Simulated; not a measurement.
# hypothetical LuNiN2: which magnetic order is lowest

Does hypothetical LuNiN2 prefer parallel or opposed moments?

Method: PBE with U = 6 eV on Ni d; plane-wave spin-polarised DFT, collinear, default PAW files, relaxation of atoms and cell.

Report form: the programs' logs are mostly left out.

In doubt: couplings from runs with rigid moments are approximate, which bears on exchange couplings and what follows from them.

## Step 1: The starting structure

It takes space group Amm2 (No. 38, orthorhombic). The conventional cell has a = 3.406 Å, b = 4.436 Å, c = 5.832 Å, α = 90.00°, β = 90.00°, γ = 90.00°. Nearest to Lu lie 8 N at 2.50 to 2.59 Å. Nearest to Ni lie 4 N at 1.89 to 1.93 Å. Nearest to N lie 1 N at 1.39 Å and 2 Ni at 1.89 to 1.93 Å and 4 Lu at 2.50 to 2.59 Å. invented: LuFeC2 (Amm2) with N for C, Ni for Fe. Farther neighbours and most contacts between anions are not listed.

## Step 2: Coarse relaxation

Cell and atoms are relaxed together, until forces and stress fall under their thresholds.

input.yaml reads:

```yaml
crystal:
  lattice:
    - [3.406441, 0.0, 0.0]
    - [0.0, 2.218088, 2.916057]
    - [0.0, -2.218088, 2.916057]
  atoms:
    - { symbol: Lu, position: [0.0, 0.99224576, 0.99224576] }
    - { symbol: Ni, position: [0.5, 0.39129073, 0.39129073], spin: 2.0 }
    - { symbol: "N", position: [0.5, 0.8572814, 0.54418194] }
    - { symbol: "N", position: [0.5, 0.54418194, 0.8572814] }
magnetization:
  spin_polarized: true
kpoints:
  mp_grid: { grid: [6, 6, 6] }
hamiltonian:
  xc: pbe
  hubbard: { sites: [{ species: Ni, l: d, u_eff: 6.0 }] }
scf:
  occupations: { method: fermi_dirac, width: 0.1 }
  lower_state_search: "off"
relax:
  adjacent_minimum: "off"
  f_tol: 0.05
  max_steps: 40
  cell: { stress_tol: 0.5 }
```

Command:

```bash
$ dft run input.yaml --threads 2 --pin off --max-ram 5120MiB --backend cpu --events-out ev --progress --plain --runs-dir out
```

Run time: 2.4 min. Hardware: 2 threads of Arm Neoverse V1, shared host; peak memory 0.54 GiB; 4.6 min of CPU time.

Relaxation path:

| step | energy less that of the first step (eV) | largest force component (eV/Å) | pressure (GPa) | volume (Å³) |
| --- | --- | --- | --- | --- |
| 1 | 0.0000 | 2.1616 | 13.50 | 44.07 |
| 2 | -0.2899 | 1.6010 | 5.68 | 45.53 |
| 3 | -0.4225 | 0.6594 | 0.95 | 45.98 |
| 4 | -0.4762 | 0.2624 | 1.30 | 46.04 |
| 5 | -0.4732 | 0.7786 | 5.16 | 46.43 |
| 6 | -0.5145 | 0.1449 | 0.74 | 46.77 |
| 7 | -0.5239 | 0.0175 | 0.09 | 47.48 |
| 8* | -0.5698 | 0.0114 | 1.24 | 47.48 |
| 9 | -0.5766 | 0.1018 | 0.44 | 48.27 |
| 10 | -0.5778 | 0.0253 | -0.08 | 48.62 |
| 11* | -0.5823 | 0.0241 | -0.06 | 48.62 |

Relaxation steps marked * repeat the geometry before them on a plane-wave basis chosen anew for their cell, so energy and pressure can jump there. Relaxation step 5 was tried and not accepted.

The run keeps the 4 symmetry operations that it works with, so distortions that break them were not tested.

| cell as run | before | after | change |
| --- | --- | --- | --- |
| a (Å) | 3.406 | 3.495 | +2.6 % |
| b (Å) | 3.664 | 3.946 | +7.7 % |
| c (Å) | 3.664 | 3.946 | +7.7 % |
| α (°) | 74.52 | 63.29 | -15.1 % |
| volume (Å³/atom) | 11.02 | 12.15 | +10.3 % |

The atoms that moved most (Å, as changes of fractional coordinates times the final cell):

| atom | dx | dy | dz | length |
| --- | --- | --- | --- | --- |
| Lu1 | 0.000 | 0.000 | 0.334 | 0.334 |
| N3 | 0.000 | 0.085 | -0.175 | 0.194 |
| N4 | 0.000 | -0.085 | -0.175 | 0.194 |
| Ni2 | 0.000 | 0.000 | 0.016 | 0.016 |

The relaxed structure:

```xyz
4
Lattice="3.4951 0.0000 0.0000 0.0000 2.0703 3.3595 0.0000 -2.0703 3.3595" Properties=species:S:1:pos:R:3 pbc="T T T"
Lu    0.0000    0.0000    7.0004
Ni    1.7475    0.0000    2.6450
N     1.7475    0.7327    4.5335
N     1.7475   -0.7327    4.5335
```

The relaxation ends with a largest force component of 0.024 eV/Å and a pressure of -0.06 GPa.

## Step 3: Relaxation

This relaxation starts from the cell in which the run before ended, with a plane-wave basis chosen for that cell.

input.yaml, the sections that differ from step 2:

```yaml
crystal:
  lattice:
    - [3.49508273, 0.0, 0.0]
    - [0.0, 2.07034455, 3.35947972]
    - [0.0, -2.07034455, 3.35947972]
  atoms:
    - { symbol: Lu, position: [0.0, 0.04188546, 0.04188546] }
    - { symbol: Ni, position: [0.5, 0.39365573, 0.39365573], spin: 2.0 }
    - { symbol: "N", position: [0.5, 0.85168722, 0.49777142] }
    - { symbol: "N", position: [0.5, 0.49777142, 0.85168722] }
kpoints:
  mp_grid: { grid: [10, 10, 10] }
relax:
  adjacent_minimum: "off"
  f_tol: 0.01
  max_steps: 60
  cell: {}
# magnetization, hamiltonian, scf: as in step 2
```

The job ended after 5.3 min (2 threads; peak memory 0.99 GiB).

Relaxation path:

| step | energy less that of the first step (eV) | largest force component (eV/Å) | pressure (GPa) | volume (Å³) |
| --- | --- | --- | --- | --- |
| 1 | 0.0000 | 0.0423 | -0.03 | 48.62 |
| 2 | -0.0008 | 0.0414 | 0.15 | 48.45 |
| 3 | -0.0008 | 0.0295 | 0.00 | 48.49 |
| 4 | -0.0009 | 0.0115 | -0.05 | 48.48 |
| 5 | -0.0010 | 0.0020 | 0.00 | 48.45 |
| 6* | -0.0005 | 0.0019 | -0.02 | 48.45 |
| 7 | -0.0005 | 0.0003 | 0.00 | 48.45 |
| 8* | -0.0005 | 0.0004 | 0.00 | 48.45 |

Relaxation steps marked * repeat the geometry before them on a plane-wave basis chosen anew for their cell, so energy and pressure can jump there.

Forces are held to the 4 operations that the run works with; a distortion that breaks them can't arise in this run.

| conventional cell, symmetrised | before | after | change |
| --- | --- | --- | --- |
| a (Å) | 3.495 | 3.484 | -0.3 % |
| b (Å) | 4.141 | 4.147 | +0.1 % |
| c (Å) | 6.719 | 6.707 | -0.2 % |
| volume (Å³/atom) | 12.15 | 12.11 | -0.3 % |

The atoms that moved most (Å, as changes of fractional coordinates times the final cell):

| atom | dx | dy | dz | length |
| --- | --- | --- | --- | --- |
| Lu1 | 0.000 | 0.000 | -0.012 | 0.012 |
| N3 | 0.000 | 0.000 | 0.005 | 0.005 |
| N4 | 0.000 | 0.000 | 0.005 | 0.005 |

The relaxed structure:

```cif
data_structure
_symmetry_space_group_name_H-M 'P 1'
_symmetry_Int_Tables_number 1
_cell_length_a 3.4844
_cell_length_b 3.9426
_cell_length_c 3.9426
_cell_angle_alpha 63.454
_cell_angle_beta 90.000
_cell_angle_gamma 90.000
_cell_volume 48.45
loop_
_atom_site_label
_atom_site_type_symbol
_atom_site_fract_x
_atom_site_fract_y
_atom_site_fract_z
_atom_site_occupancy
Lu1 Lu 0.00000 0.04012 0.04012 1
Ni2 Ni 0.50000 0.39386 0.39386 1
N3 N 0.50000 0.85255 0.49847 1
N4 N 0.50000 0.49847 0.85255 1
```

## Step 4: Run 1 (ferro +)

The density is converged from the given moments; the state reached depends on that start.

All moments start parallel, the simplest order.

input.yaml, the sections that differ from step 3:

```yaml
crystal:
  lattice:
    - [3.48435978, 0.0, 0.0]
    - [0.0, 2.07328764, 3.35341646]
    - [0.0, -2.07328764, 3.35341646]
  atoms:
    - { symbol: Lu, position: [0.0, 0.04012239, 0.04012239] }
    - { symbol: Ni, position: [0.5, 0.39386275, 0.39386275], spin: 2.0 }
    - { symbol: "N", position: [0.5, 0.85254586, 0.49846883] }
    - { symbol: "N", position: [0.5, 0.49846883, 0.85254586] }
scf:
  occupations: { method: fermi_dirac, width: 0.1 }
checkpoint:
  write: ground.run
  compress: false
  write_wavefunctions: false
  write_every: 100000
# magnetization, kpoints, hamiltonian: as in step 3
# relax: removed
```

Run time: 4.2 min. Hardware: 2 threads; peak memory 1.7 GiB; 8.1 min of CPU time.

Site moment by atom:

| atom | site moment (μB) |
| --- | --- |
| Lu1 | 0.012 |
| Ni2 | 0.793 |
| N3 | 0.004 |
| N4 | 0.004 |

The run ends ferromagnetic, with moments up to 0.793 μB.

## Step 5: Run 2 (antiferro q=(1/2,0,0) +−)

Wavevectors q are in fractions of the reciprocal vectors of the first cell as typed.

Now an order with opposed moments, at the same cutoff and smearing.

The shells start from the occupation matrices of the lowest run so far, in the hope that the orders share one orbital state.

The cell is doubled to 8 atoms to hold this order.

input.yaml reads:

```yaml
crystal:
  lattice:
    - [6.96871956, 0.0, 0.0]
    - [0.0, 2.07328764, 3.35341646]
    - [0.0, -2.07328764, 3.35341646]
  atoms:
    - { symbol: Lu, position: [0.0, 0.04012239, 0.04012239] }
    - { symbol: Lu, position: [0.5, 0.04012239, 0.04012239] }
    - { symbol: Ni, position: [0.25, 0.39386275, 0.39386275], spin: 2.0 }
    - { symbol: Ni, position: [0.75, 0.39386275, 0.39386275], spin: -2.0 }
    - { symbol: "N", position: [0.25, 0.85254586, 0.49846883] }
    - { symbol: "N", position: [0.75, 0.85254586, 0.49846883] }
    - { symbol: "N", position: [0.25, 0.49846883, 0.85254586] }
    - { symbol: "N", position: [0.75, 0.49846883, 0.85254586] }
magnetization:
  spin_polarized: true
kpoints:
  mp_grid: { grid: [5, 10, 10] }
hamiltonian:
  xc: pbe
  hubbard:
    occupation_matrices:
      a1_more:
        matrix:
          - [0.9364, 0.0, 0.0, 0.0208, 0.0]
          - [0.0, 0.976, 0.0, 0.0, 0.0]
          - [0.0, 0.0, 0.9482, 0.0, 0.0]
          - [0.0208, 0.0, 0.0, 0.9416, 0.0]
          - [0.0, 0.0, 0.0, 0.0, 0.9716]
      a1_less:
        matrix:
          - [0.9092, 0.0, 0.0, 0.0399, 0.0]
          - [0.0, 0.9692, 0.0, 0.0, 0.0]
          - [0.0, 0.0, 0.2205, 0.0, 0.0]
          - [0.0399, 0.0, 0.0, 0.9136, 0.0]
          - [0.0, 0.0, 0.0, 0.0, 0.9647]
    sites:
      - { site: 2, l: d, u_eff: 6.0, starting_ns: [{ spin: up, occupation_matrix: a1_more }, { spin: down, occupation_matrix: a1_less }] }
      - { site: 3, l: d, u_eff: 6.0, starting_ns: [{ spin: up, occupation_matrix: a1_less }, { spin: down, occupation_matrix: a1_more }] }
scf:
  occupations: { method: fermi_dirac, width: 0.1 }
  lower_state_search: "off"
checkpoint:
  write: ground.run
  compress: false
  write_wavefunctions: false
  write_every: 100000
output:
  write_density: true
  write_potential: true
  elf: true
  volumetric_format: npy
```

It took 93 s on 2 threads; peak memory 1 GiB; 3 min of CPU time.

Site moment by atom:

| atom | site moment (μB) |
| --- | --- |
| Lu1 | 0.000 |
| Lu2 | 0.000 |
| Ni3 | 0.790 |
| Ni4 | -0.790 |
| N5 | 0.001 |
| N6 | -0.001 |
| N7 | 0.001 |
| N8 | -0.001 |

The run ends antiferromagnetic, with moments up to 0.790 μB, 0.673 meV an atom below the first run in free energy.

## Step 6: Order 3, typed as antiferro q=(1/2,1/2,1/2) +−

The shells start from the occupation matrices of the lowest run so far, in the hope that the orders share one orbital state.

The cell is doubled to 8 atoms to hold this order.

This run holds the same structure in another cell (b 3.943 → 5.262 Å, c 3.943 → 5.262 Å, α 63.5 → 46.4°, β 90.0 → 48.5°, γ 90.0 → 48.5°).

input.yaml reads:

```yaml
crystal:
  lattice:
    - [6.96871956, 0.0, 0.0]
    - [3.48435978, 2.07328764, 3.35341646]
    - [3.48435978, -2.07328764, 3.35341646]
  atoms:
    - { symbol: Lu, position: [0.95987761, 0.04012239, 0.04012239] }
    - { symbol: Lu, position: [0.45987761, 0.04012239, 0.04012239] }
    - { symbol: Ni, position: [0.85613725, 0.39386275, 0.39386275], spin: 2.0 }
    - { symbol: Ni, position: [0.35613725, 0.39386275, 0.39386275], spin: -2.0 }
    - { symbol: "N", position: [0.574492655, 0.85254586, 0.49846883] }
    - { symbol: "N", position: [0.074492655, 0.85254586, 0.49846883] }
    - { symbol: "N", position: [0.574492655, 0.49846883, 0.85254586] }
    - { symbol: "N", position: [0.074492655, 0.49846883, 0.85254586] }
magnetization:
  spin_polarized: true
kpoints:
  mp_grid: { grid: [5, 10, 10] }
hamiltonian:
  xc: pbe
  hubbard:
    occupation_matrices:
      a1_more:
        matrix:
          - [0.9365, 0.0, 0.0, 0.0205, 0.0]
          - [0.0, 0.9758, 0.0, 0.0, 0.0]
          - [0.0, 0.0, 0.9475, 0.0, 0.0]
          - [0.0205, 0.0, 0.0, 0.9417, 0.0]
          - [0.0, 0.0, 0.0, 0.0, 0.9716]
      a1_less:
        matrix:
          - [0.9088, 0.0, 0.0, 0.0402, 0.0]
          - [0.0, 0.9695, 0.0, 0.0, 0.0]
          - [0.0, 0.0, 0.2231, 0.0, 0.0]
          - [0.0402, 0.0, 0.0, 0.9134, 0.0]
          - [0.0, 0.0, 0.0, 0.0, 0.9646]
    sites:
      - { site: 2, l: d, u_eff: 6.0, starting_ns: [{ spin: up, occupation_matrix: a1_more }, { spin: down, occupation_matrix: a1_less }] }
      - { site: 3, l: d, u_eff: 6.0, starting_ns: [{ spin: up, occupation_matrix: a1_less }, { spin: down, occupation_matrix: a1_more }] }
scf:
  occupations: { method: fermi_dirac, width: 0.1 }
  lower_state_search: "off"
checkpoint:
  write: ground.run
  compress: false
  write_wavefunctions: false
  write_every: 100000
```

Elapsed: 85 s, on 2 threads; peak memory 1.1 GiB.

Site moment by atom:

| atom | site moment (μB) |
| --- | --- |
| Lu1 | 0.000 |
| Lu2 | 0.000 |
| Ni3 | 0.747 |
| Ni4 | -0.747 |
| N5 | 0.001 |
| N6 | -0.001 |
| N7 | 0.001 |
| N8 | -0.001 |

The run ends antiferromagnetic, with moments up to 0.747 μB, 13.5 meV an atom above the first run in free energy.

## Step 7: Order 4, typed as antiferro q=(1/2,0,1/2) +−

To compare like with like, the orbital state of the lowest run so far is carried over.

The cell is doubled to 8 atoms to hold this order.

This run holds the same structure in another cell (b 5.262 → 3.943 Å, α 46.4 → 70.4°, γ 48.5 → 90.0°).

input.yaml, the sections that differ from step 6:

```yaml
crystal:
  lattice:
    - [6.96871956, 0.0, 0.0]
    - [0.0, 2.07328764, 3.35341646]
    - [3.48435978, -2.07328764, 3.35341646]
  atoms:
    - { symbol: Lu, position: [0.979938805, 0.04012239, 0.04012239] }
    - { symbol: Lu, position: [0.479938805, 0.04012239, 0.04012239] }
    - { symbol: Ni, position: [0.053068625, 0.39386275, 0.39386275], spin: 2.0 }
    - { symbol: Ni, position: [0.553068625, 0.39386275, 0.39386275], spin: -2.0 }
    - { symbol: "N", position: [0.000765585, 0.85254586, 0.49846883] }
    - { symbol: "N", position: [0.500765585, 0.85254586, 0.49846883] }
    - { symbol: "N", position: [0.82372707, 0.49846883, 0.85254586] }
    - { symbol: "N", position: [0.32372707, 0.49846883, 0.85254586] }
# magnetization, kpoints, hamiltonian, scf, checkpoint: as in step 6
```

The job ended after 2.6 min (2 threads; peak memory 1.5 GiB; 5.1 min of CPU time).

The run ends antiferromagnetic, with moments up to 0.769 μB, 12.6 meV an atom above the first run in free energy.

## Step 8: Run 5 (ferro +)

The same order again, its shells started from the orbital state of the lowest run.

input.yaml reads:

```yaml
crystal:
  lattice:
    - [3.48435978, 0.0, 0.0]
    - [0.0, 2.07328764, 3.35341646]
    - [0.0, -2.07328764, 3.35341646]
  atoms:
    - { symbol: Lu, position: [0.0, 0.04012239, 0.04012239] }
    - { symbol: Ni, position: [0.5, 0.39386275, 0.39386275], spin: 2.0 }
    - { symbol: "N", position: [0.5, 0.85254586, 0.49846883] }
    - { symbol: "N", position: [0.5, 0.49846883, 0.85254586] }
magnetization:
  spin_polarized: true
kpoints:
  mp_grid: { grid: [10, 10, 10] }
hamiltonian:
  xc: pbe
  hubbard:
    occupation_matrices:
      a1_more:
        matrix:
          - [0.9365, 0.0, 0.0, 0.0205, 0.0]
          - [0.0, 0.9758, 0.0, 0.0, 0.0]
          - [0.0, 0.0, 0.9475, 0.0, 0.0]
          - [0.0205, 0.0, 0.0, 0.9417, 0.0]
          - [0.0, 0.0, 0.0, 0.0, 0.9716]
      a1_less:
        matrix:
          - [0.9088, 0.0, 0.0, 0.0402, 0.0]
          - [0.0, 0.9695, 0.0, 0.0, 0.0]
          - [0.0, 0.0, 0.2231, 0.0, 0.0]
          - [0.0402, 0.0, 0.0, 0.9134, 0.0]
          - [0.0, 0.0, 0.0, 0.0, 0.9646]
    sites:
      - { site: 1, l: d, u_eff: 6.0, starting_ns: [{ spin: up, occupation_matrix: a1_more }, { spin: down, occupation_matrix: a1_less }] }
scf:
  occupations: { method: fermi_dirac, width: 0.1 }
  lower_state_search: "off"
checkpoint:
  write: ground.run
  compress: false
  write_wavefunctions: false
  write_every: 100000
```

It took 59 s on 2 threads; peak memory 0.83 GiB; 1.9 min of CPU time.

The run ends ferromagnetic, with moments up to 0.793 μB.

It ends on the same state as the earlier run of this order.

## Step 9: Ranking

Lowest of the starts tried; no proof of the ground state. Ranking, by row:

| typed order | final state | order kept | energy over the lowest (meV an atom) | energy (meV a magnetic atom) | largest moment (μB) | net moment (μB a cell) | atoms |
| --- | --- | --- | --- | --- | --- | --- | --- |
| antiferro q=(1/2,0,0) +- | antiferromagnetic | yes | 0 | 0 | 0.79 | 0 | 8 |
| ferro + | ferromagnetic | yes | 0.673 | 2.694 | 0.793 | 0.861 | 4 |
| antiferro q=(1/2,0,1/2) +- | antiferromagnetic | yes | 13.31 | 53.23 | 0.769 | 0 | 8 |
| antiferro q=(1/2,1/2,1/2) +- | antiferromagnetic | yes | 14.18 | 56.72 | 0.747 | 0 | 8 |

## Step 10: Against a Heisenberg model

Couplings from a run on the lowest state (rigid moments), for some of the shells:

| pair | distance (Å) | mean J (meV) | range within the shell (meV) |
| --- | --- | --- | --- |
| Ni–Ni | 3.48 | -1.44 | 0 |
| Ni–Ni | 3.94 | 8.36 | 0 |
| Ni–Ni | 4.15 | 2.05 | 0 |
| Ni–Ni | 5.26 | 0.222 | 0 |
| Ni–Ni | 5.42 | -0.0794 | 0 |
| Ni–Ni | 6.71 | 0.546 | 0 |
| Ni–Ni | 6.97 | 0.0109 | 0 |
| Ni–Ni | 7.07 | 0.0739 | 0 |

With E = −Σ J e·e over ordered pairs, summed pair by pair out to 11.44 Å, the orders cost (meV a magnetic atom):

| typed order | self-consistent | from the couplings |
| --- | --- | --- |
| antiferro q=(1/2,0,0) +- | 0.0 | 0.0 |
| ferro + | 2.7 | 2.6 |
| antiferro q=(1/2,0,1/2) +- | 53.2 | 44.0 |
| antiferro q=(1/2,1/2,1/2) +- | 56.7 | 63.3 |

## Step 11: What came out

| Property | Result |
| --- | --- |
| lowest state found | antiferromagnetic (typed antiferro q=(1/2,0,0) +−) |
| largest site moment in that state | 0.790 μB |
| net moment a cell in that state | 0 μB |
| next state | ferromagnetic, 2.69 meV a magnetic atom higher |

Of the runs that finished, the antiferromagnetic state from the start «antiferro q=(1/2,0,0) +−» lies lowest, with moments up to 0.790 μB, 2.7 meV a magnetic atom below the next, a ferromagnetic state. The moments on Ni change by no more than 6 % between the orders, so they keep their size. The couplings rank the orders as the self-consistent runs do; the largest miss is 9.25 meV, on an order at 53.2 meV. These are free energies at a smearing of 0.1 eV. Over both relaxations the volume changed by +9.9 %. The shortest Ni–Ni distance went from 3.41 to 3.48 Å.

To bear in mind: Only free energies at a smearing of 0.1 eV are compared; with states at the Fermi level the differences shift at zero width. Only the starts of this study were tried; further patterns, canted and longer-period orders are not in the ranking. The program's own search for lower states was off in the run that this rests on. The compound is invented; its stability against other structures was not tested.

[Logs and program files are shortened in this print: banners, set-up blocks, solver, clock and traceback lines can be left out without a mark of their own.]

[Logs are printed without paths, hosts, clocks, repeated set-up lines and the standing remarks that a program may print on its own settings, such as how far it seeks lower states.]

[Hosts, paths, dates, database ids (printed as entryN), source tags and the programs' standing remarks are cut or masked in the printed files.]

[Where a cell is said to come from a database of computed structures, the database is the Materials Project.]
